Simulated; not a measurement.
# Bilayer H-MoWSe4: surface electronic structure, part 4 of 5

Aim: the bands that angle-resolved photoemission would see on bilayer H-MoWSe4, and the vacuum level.

DFT, r2SCAN, plane-wave PAW, default files, scalar-relativistic (the session's first sound run).

So far, gap on the k-mesh (eV): step 2 (the crystal that the slab is cut from) 1.32; step 4 (layer-resolved bands, DOS and potential) 1.29.

### Step 5. With spin–orbit coupling

This step: DFT, r2SCAN, plane-wave PAW, default files, with spin-orbit coupling.

Spin–orbit coupling splits and shifts levels of heavy atoms, so the bands are solved again with spinors.

Contents of input.yaml:

```yaml
crystal:
  lattice:
    - [3.3002842317, 0.0, 0.0]
    - [-1.6501421159, 2.8581299844, 0.0]
    - [0.0, 0.0, 25.4700692292]
  atoms:
    - { symbol: Se, position: [0.3333333333, 0.6666666667, 0.6936654919] }
    - { symbol: Mo, position: [0.0, 0.0, 0.6285718029] }
    - { symbol: Se, position: [0.3333333333, 0.6666666667, 0.5634660142] }
    - { symbol: Se, position: [0.0, 0.0, 0.4371312478] }
    - { symbol: W, position: [0.3333333333, 0.6666666667, 0.3717742088] }
    - { symbol: Se, position: [0.0, 0.0, 0.3064328604] }
kpoints:
  mp_grid: { grid: [12, 12, 1] }
  band_path:
    path:
      - [0.3333333333333, 0.3333333333333, 0.0]
      - [0.0, 0.0, 0.0]
      - [0.5, 0.0, 0.0]
      - [0.3333333333333, 0.3333333333333, 0.0]
    npoints: 20
scf:
  occupations: { method: fermi_dirac, width: 0.02 }
  n_extra_bands: 16
hamiltonian:
  xc: r2scan
  pseudopotentials: { kind: paw_fr }
output:
  forces: true
  write_potential: true
  volumetric_format: []
  fatbands: true
efield:
  axis: 3
  dipole_correction: true
magnetization:
  noncollinear: true
  spin_orbit: true
```

Command:

```console
$ dft run input.yaml --threads 4 --pin off --max-ram 12288MiB --backend cpu --events-out ev --progress --plain --runs-dir out
```

Numbers of over 12 decimals in the logs are rounded to 6 here.

Output:

```text
[...]
non-collinear run that drives no moment, with spin-orbit: no starting moment large enough to seed its density (crystal.atoms[].spin), no starting occupations that ask for one, no magnetisation constraint and no magnetic field, so the semilocal B_xc is pinned to zero
Crystal: 6 atoms, lattice volume = 240.250 Å³
Basis set: ecut = 500 eV, 6021 PW (Γ), exchange–correlation on 100×100×768 points (64 copies of the dense FFT grid, shifted against one another)
Bands: 108, of which v1, the nominal top of the filled ones, is band 92 counted from 1 (91 counted from 0)
Symmetry: 6 space group operations + 6 with time reversal
[...]
k-points: 19 of 144 (time reversal used)
Projection manifold: j_resolved (fully-relativistic pseudo-atomic orbitals)
[...]
SCF iter   1: F=—  HF=-37239.276351 eV  |F-HF|=—  |Δ(HF+E_count)|=         —  Δρ=4.13e-2  dr2=6.30e0  dr2_τ=7.17e-2  dr2_m=0.00e0 (ungated)  ethr=3.10e-3  |M|=0.00e0 ∫|m|=0.00e0 μB  |m|>n=0.0e0 m-floor=0.0e0 τ_xc=0.0e0  β_m=0.30  p=-0.000 e·Å  D=-1.81e-7 V/Å  ΔV_dip=0.00 eV  dr2_dipole=7.63e-4  V_vac-E_F(+/−)=5.40/5.40 eV  ⟨swp⟩=8.6  Hψ=9902  notcnv=0
[...]
spin=Noncollinear: Resta preconditioning applied to the charge; magnetization (m_x, m_y, m_z) channels mix plain (no charge-response kernel on spin).
SCF iter   2: F=—  HF=-37238.435852 eV  |F-HF|=—  |Δ(HF+E_count)|=   8.40e-1  Δρ=1.94e-2  dr2=1.12e0  dr2_τ=3.91e-2  dr2_m=0.00e0 (ungated)  ethr=3.10e-3  |M|=0.00e0 ∫|m|=0.00e0 μB  |m|>n=0.0e0 m-floor=0.0e0 τ_xc=0.0e0  β_m=0.30  p=0.003 e·Å  D=1.94e-3 V/Å  ΔV_dip=-0.05 eV  dr2_dipole=8.02e-4  V_vac-E_F(+/−)=5.57/5.62 eV  ⟨swp⟩=2.8  Hψ=3440  notcnv=0  defer=174  κ⁻¹=1.0e0(r=1)
[...]
SCF iter  13: F=-37238.298064 eV  HF=-37238.298064 eV  |F-HF|=7.37e-9  |Δ(HF+E_count)|=   2.99e-7  Δρ=5.74e-6  dr2=5.28e-8  dr2_τ=6.27e-10  dr2_m=0.00e0 (ungated)  ethr=1.09e-10  |M|=0.00e0 ∫|m|=0.00e0 μB  |m|>n=0.0e0 m-floor=0.0e0 τ_xc=0.0e0  p=-0.002 e·Å  D=-1.52e-3 V/Å  ΔV_dip=0.04 eV  dr2_dipole=8.15e-12  V_vac-E_F(+/−)=4.54/4.50 eV  ⟨swp⟩=19.1  Hψ=18355  notcnv=0
SCF 1 converged in 13 iterations: F = -37238.298064 eV  dr2 = 5.28e-8
[...]
SCF converged after 13 iterations
Stability not checked: this state was not tested for a lower state beside it, because the mixer in use, unlike msr1, does not test its closes by its own steps (another_mixer; see scf.mixing.algorithm and scf.lower_state_search)
Magnetization: |M| = 0.0000 μB,  M = (+0.0000, +0.0000, +0.0000) μB
Absolute magnetization: 0.0000 μB (∫|m|)
  site 0: m = (+0.0000, +0.0000, +0.0000) μB, |m| = 0.0000 μB  (R = 1.04 Å)
  site 1: m = (+0.0000, +0.0000, +0.0000) μB, |m| = 0.0000 μB  (R = 1.04 Å)
  site 2: m = (+0.0000, +0.0000, +0.0000) μB, |m| = 0.0000 μB  (R = 1.04 Å)
  site 3: m = (+0.0000, +0.0000, +0.0000) μB, |m| = 0.0000 μB  (R = 1.04 Å)
  site 4: m = (+0.0000, +0.0000, +0.0000) μB, |m| = 0.0000 μB  (R = 1.04 Å)
  site 5: m = (+0.0000, +0.0000, +0.0000) μB, |m| = 0.0000 μB  (R = 1.04 Å)
Free energy (F): -37238.298064 eV
[...]
Internal energy: -37238.298064 eV  (E = F + TS)
E sigma→0 (E₀):  -37238.298064 eV
Fermi energy:    4.359058 eV
Dipole field:    D = -0.001520 V/Å  (p = -0.002018 e·Å, saw-weighted, corrected)
Work function:   Φ+ = 4.5420 eV   Φ− = 4.5033 eV
[...]
--- Forces (eV/Å), atoms counted from 1 ---
  atom   1  Se     0.00000000    -0.00000000     0.03195454
  atom   2  Mo    -0.00000000     0.00000000     0.03524800
  atom   3  Se     0.00000000    -0.00000000     0.02918624
  atom   4  Se    -0.00000000     0.00000000    -0.02536171
  atom   5  W      0.00000000    -0.00000000    -0.03615995
  atom   6  Se    -0.00000000     0.00000000    -0.03486009
  max |Σ_I F_I| component: 7.03e-6 eV/Å
--- Band table (eV; the first three rows and the last of 19) ---
  k-point 0: bands = [... 88 lower, 3.0536, 3.0536, 3.6869, 3.6869, 6.2528, 6.2528, 6.4911, 6.4911, ... 12 higher]
  k-point 1: bands = [... 88 lower, 3.0301, 3.0431, 3.5686, 3.5687, 6.1244, 6.1254, 6.2330, 6.2504, ... 12 higher]
  k-point 2: bands = [... 88 lower, 2.8945, 2.8984, 3.1634, 3.1710, 5.6179, 5.6355, 5.8673, 5.8701, ... 12 higher]
  k-point 18: bands = [... 88 lower, 3.2560, 3.3036, 3.4626, 3.7978, 4.9264, 4.9479, 5.2064, 5.2440, ... 12 higher]
```

Elapsed: 4.7 min, on 4 threads of Arm Neoverse V2, shared host; peak memory 3.5 GiB; 18 min of CPU time.

This step gave:

* free energy: -37238.2981 eV
* Fermi energy: 4.359 eV
* gap on the k-mesh: 1.129 eV
* gap on the path: 1.129 eV
* least direct gap on the path: 1.129 eV
* valence top on path: 0 eV
* ionisation potential, upper face: 5.104 eV
* upper vacuum level less the lowest empty level (Kohn–Sham affinity): 3.975 eV
* ionisation potential, lower face: 5.065 eV

The electronic bands at the labelled points (eV, zero at the valence-band maximum; v1 is the highest filled band, c1 the lowest empty one):

```csv
point,v4,v3,v2,v1,c1,c2,c3,c4
K,-0.54,-0.49,-0.34,0.00,1.13,1.15,1.41,1.45
halfway,-1.24,-1.19,-1.15,-0.93,1.23,1.27,1.63,1.77
Γ,-0.74,-0.74,-0.11,-0.11,2.46,2.46,2.69,2.69
halfway,-1.24,-1.24,-1.14,-1.14,1.52,1.55,1.93,1.94
M,-1.14,-1.14,-1.13,-1.13,1.59,1.59,2.04,2.04
halfway,-0.85,-0.80,-0.63,-0.46,1.50,1.53,1.94,2.13
K,-0.54,-0.49,-0.34,0.00,1.13,1.15,1.41,1.45
```

Of the projections kept (layer 1, layer 2, layer 3, remaining atoms, not projected), the largest for each band there; the rest of the weight can lie on other orbitals:

```csv
point,v4,v3,v2,v1,c1,c2,c3,c4
K,layer 2 0.82,remaining atoms 0.89,layer 2 0.74,remaining atoms 0.96,layer 2 0.86,layer 2 0.86,remaining atoms 0.98,remaining atoms 0.98
Γ,layer 2 0.43,layer 2 0.43,remaining atoms 0.63,remaining atoms 0.63,layer 2 0.37,layer 2 0.37,remaining atoms 0.70,remaining atoms 0.70
M,layer 2 0.36,layer 2 0.36,remaining atoms 0.59,remaining atoms 0.59,layer 2 0.91,layer 2 0.91,layer 2 0.76,layer 2 0.76
K,layer 2 0.82,remaining atoms 0.89,layer 2 0.74,remaining atoms 0.96,layer 2 0.86,layer 2 0.86,remaining atoms 0.98,remaining atoms 0.98
```

The two runs compared:

```csv
quantity,this run,base run,difference
"ionisation potential, upper face (eV)",5.1036,5.2557,-0.152
upper vacuum level less the lowest empty level (Kohn–Sham affinity) (eV),3.9749,3.9654,0.00950
gap on the k-mesh (eV),1.1287,1.2902,-0.162
```

The two runs differ clearly in the gap on the k-mesh: 1.13 eV against 1.29 eV.

### Step 6. Maps in the surface zone

This step: DFT, r2SCAN, plane-wave PAW, default files, scalar-relativistic.

Analysers record intensity over the zone at fixed energy, so the same weights are taken on a square grid of wave vectors.

input.yaml, the sections that differ from step 5:

```yaml
kpoints:
  mp_grid: { grid: [12, 12, 1] }
scf:
  occupations: { method: fermi_dirac, width: 0.02 }
  n_extra_bands: 8
hamiltonian:
  xc: r2scan
  pseudopotentials: { kind: paw }
output:
  forces: true
  write_potential: true
  volumetric_format: []
  eigenstates:
    kpoints:
      - [0.2888026, -0.2603163, 0.0]
      - [0.3480691, -0.2899495, 0.0]
      - [0.4073355, -0.3195828, 0.0]
      - [0.466602, -0.349216, 0.0]
      - [-0.4741316, -0.3788492, 0.0]
      - [-0.4148651, -0.4084824, 0.0]
      # [... 164 more points ...]
      - [-0.0592664, 0.0296332, 0.0]
      - [0.0, 0.0, 0.0]
    e_range: [-3.0, 1.5]
    unfold:
      supercell_matrix: [[1, 0, 0], [0, 1, 0], [0, 0, 1]]
      layers:
        axis: 3
        edges: [0.149386, 0.403937, 0.404037, 0.595919, 0.596019, 0.850712]
# crystal, efield: as in step 5
# magnetization: removed
```

Output:

```text
[...]
Crystal: 6 atoms, lattice volume = 240.250 Å³
Basis set: ecut = 500 eV, 6021 PW (Γ), exchange–correlation on 100×100×768 points (64 copies of the dense FFT grid, shifted against one another)
Bands: 54, of which v1, the nominal top of the filled ones, is band 46 counted from 1 (45 counted from 0)
Symmetry: 6 space group operations
[...]
k-points: 19 of 144 (time reversal used)
[...]
SCF iter   1: F=—  HF=-37281.353193 eV  |F-HF|=—  |Δ(HF+E_count)|=         —  Δρ=7.13e-3  dr2=3.16e-1  dr2_τ=7.95e-2  ethr=1.77e-3  p=-0.008 e·Å  D=-5.69e-3 V/Å  ΔV_dip=0.14 eV  dr2_dipole=4.22e-4  V_vac-E_F(+/−)=4.38/4.24 eV  ⟨swp⟩=9.8  Hψ=4192  notcnv=0
[...]
SCF iter  10: F=-37281.425059 eV  HF=-37281.425059 eV  |F-HF|=2.10e-8  |Δ(HF+E_count)|=   1.26e-7  Δρ=2.80e-6  dr2=5.33e-8  dr2_τ=3.92e-9  ethr=1.09e-10  p=-0.002 e·Å  D=-1.40e-3 V/Å  ΔV_dip=0.04 eV  dr2_dipole=1.12e-8  V_vac-E_F(+/−)=4.62/4.58 eV  ⟨swp⟩=17.8  Hψ=7832  notcnv=0
SCF 1 converged in 10 iterations: F = -37281.425059 eV  dr2 = 5.33e-8
[...]
SCF converged after 10 iterations
Free energy (F): -37281.425059 eV
[...]
Internal energy: -37281.425059 eV  (E = F + TS)
E sigma→0 (E₀):  -37281.425059 eV
Fermi energy:    4.283274 eV
Dipole field:    D = -0.001527 V/Å  (p = -0.002028 e·Å, saw-weighted, corrected)
Work function:   Φ+ = 4.6186 eV   Φ− = 4.5797 eV
[...]
--- Forces (eV/Å), atoms counted from 1 ---
  atom   1  Se     0.00000000    -0.00000000     0.02751085
  atom   2  Mo    -0.00000000     0.00000000     0.03513629
  atom   3  Se     0.00000000    -0.00000000     0.03451539
  atom   4  Se    -0.00000000     0.00000000    -0.03033142
  atom   5  W     -0.00000000    -0.00000000    -0.03591704
  atom   6  Se    -0.00000000     0.00000000    -0.03092339
  max |Σ_I F_I| component: 9.32e-6 eV/Å
--- Band table (eV; the first three rows and the last of 19) ---
  k-point 0: bands = [... 42 lower, 2.2017, 2.2017, 3.0108, 3.6448, 6.3814, 6.3814, 6.6093, 6.6093, ... 4 higher]
  k-point 1: bands = [... 42 lower, 2.1737, 2.4121, 2.9988, 3.5314, 6.1550, 6.2624, 6.4583, 6.4684, ... 4 higher]
  k-point 2: bands = [... 42 lower, 2.0296, 2.4031, 2.8718, 3.1348, 5.6255, 5.8748, 6.0793, 6.1096, ... 4 higher]
  k-point 18: bands = [... 42 lower, 1.0985, 1.1058, 3.3366, 3.5507, 4.9350, 5.2463, 6.0288, 6.6265, ... 4 higher]
```

Run time: 86 s. Hardware: 4 threads; peak memory 2 GiB; 5.7 min of CPU time.

Numbers from this step:

* free energy: -37281.4251 eV
* Fermi energy: 4.283 eV
* gap on the k-mesh: 1.290 eV
* ionisation potential, upper face: 5.256 eV
* upper vacuum level less the lowest empty level (Kohn–Sham affinity): 3.965 eV
* ionisation potential, lower face: 5.220 eV

A(k, E = -0.30 eV), top over kx and ky. Zero: valence-band maximum; centre [0, 0, 0]; axes [1, 0, 0], [0, 1, 0].

Ten even steps from '_' (0.12 eV⁻¹) to '@' (1.40 eV⁻¹):
```
________..----::..______________..::----..________
________..++##**--....______....--**##++..________
________::**@@@@**--..______..--**@@@@**::________
________::**@@%%++::..______..::++%%@@**::________
________..==++--::..__________..::--++==..________
________..::::..__________________..::::..________
________......______________________......________
__________________________________________________
____..______________________________________..____
....::..____________..::::::..____________..::....
::====::__________..::--::--::..__________::====::
##%%**::__________::--::::::--::__________::**%%##
@@@@##::__________::::::::::::::__________::##@@@@
##%%**::__________::--::::::--::__________::**%%##
::====::__________..::--::--::..__________::====::
....::..____________..::::::..____________..::....
____..______________________________________..____
__________________________________________________
________......______________________......________
________..::::..__________________..::::..________
________..==++--::..__________..::--++==..________
________::**@@%%++::..______..::++%%@@**::________
________::**@@@@**--..______..--**@@@@**::________
________..++##**--....______....--**##++..________
________..----::..______________..::----..________
```
Columns: kx (Å⁻¹) from -1.35 to 1.35; rows upwards: ky (Å⁻¹) from -1.35 to 1.35.

A(k, E = -0.80 eV), top over kx and ky. Zero: valence-band maximum; centre [0, 0, 0]; axes [1, 0, 0], [0, 1, 0].

Values in eV⁻¹, 12 rows by 16 columns, each cell a mean:
```
0.49 0.74 1.14 0.57 0.51 0.91 1.15 0.83 0.83 1.15 0.91 0.51 0.57 1.14 0.74 0.49
0.68 0.80 1.15 0.47 0.26 0.47 0.87 1.09 1.09 0.87 0.47 0.26 0.47 1.15 0.80 0.68
0.40 0.66 1.14 0.73 0.82 1.11 1.08 0.61 0.61 1.08 1.11 0.82 0.73 1.14 0.66 0.40
0.65 0.79 1.04 1.02 0.94 0.75 0.68 0.55 0.55 0.68 0.75 0.94 1.02 1.04 0.79 0.65
1.08 0.91 1.11 0.73 0.38 0.62 1.07 1.05 1.05 1.07 0.62 0.38 0.73 1.11 0.91 1.08
0.38 0.41 1.06 0.92 0.58 1.02 0.97 0.72 0.72 0.97 1.02 0.58 0.92 1.06 0.41 0.38
0.38 0.41 1.06 0.92 0.58 1.02 0.97 0.72 0.72 0.97 1.02 0.58 0.92 1.06 0.41 0.38
1.08 0.91 1.11 0.73 0.38 0.62 1.07 1.05 1.05 1.07 0.62 0.38 0.73 1.11 0.91 1.08
0.65 0.79 1.04 1.02 0.94 0.75 0.68 0.55 0.55 0.68 0.75 0.94 1.02 1.04 0.79 0.65
0.40 0.66 1.14 0.73 0.82 1.11 1.08 0.61 0.61 1.08 1.11 0.82 0.73 1.14 0.66 0.40
0.68 0.80 1.15 0.47 0.26 0.47 0.87 1.09 1.09 0.87 0.47 0.26 0.47 1.15 0.80 0.68
0.49 0.74 1.14 0.57 0.51 0.91 1.15 0.83 0.83 1.15 0.91 0.51 0.57 1.14 0.74 0.49
```
Columns: kx (Å⁻¹) from -1.35 to 1.35; rows upwards: ky (Å⁻¹) from -1.35 to 1.35.

Levels are drawn here with a half width of 0.2 eV, so heights of A(k,E) don't compare between steps with other widths.

In the map at -0.30 eV the intensity peaks 1.24 Å⁻¹ from the map's centre (the map runs past the first zone), and 21 % of the points pass 30 % of that peak; the grid step of 0.11 Å⁻¹ is coarse against sharp contours.

(Continued in part 5 of 5.)

[Logs are printed without paths, hosts, clocks, repeated set-up lines and the standing remarks that a program may print on its own settings, such as how far it seeks lower states.]

[Hosts, paths, dates, database ids (printed as entryN), source tags and the programs' standing remarks are cut or masked in the printed files.]

[Maps of the electrostatic potential energy from the program leave out the sawtooth potential of an applied field or a dipole correction, so their vacuum need not be flat; work functions include it.]
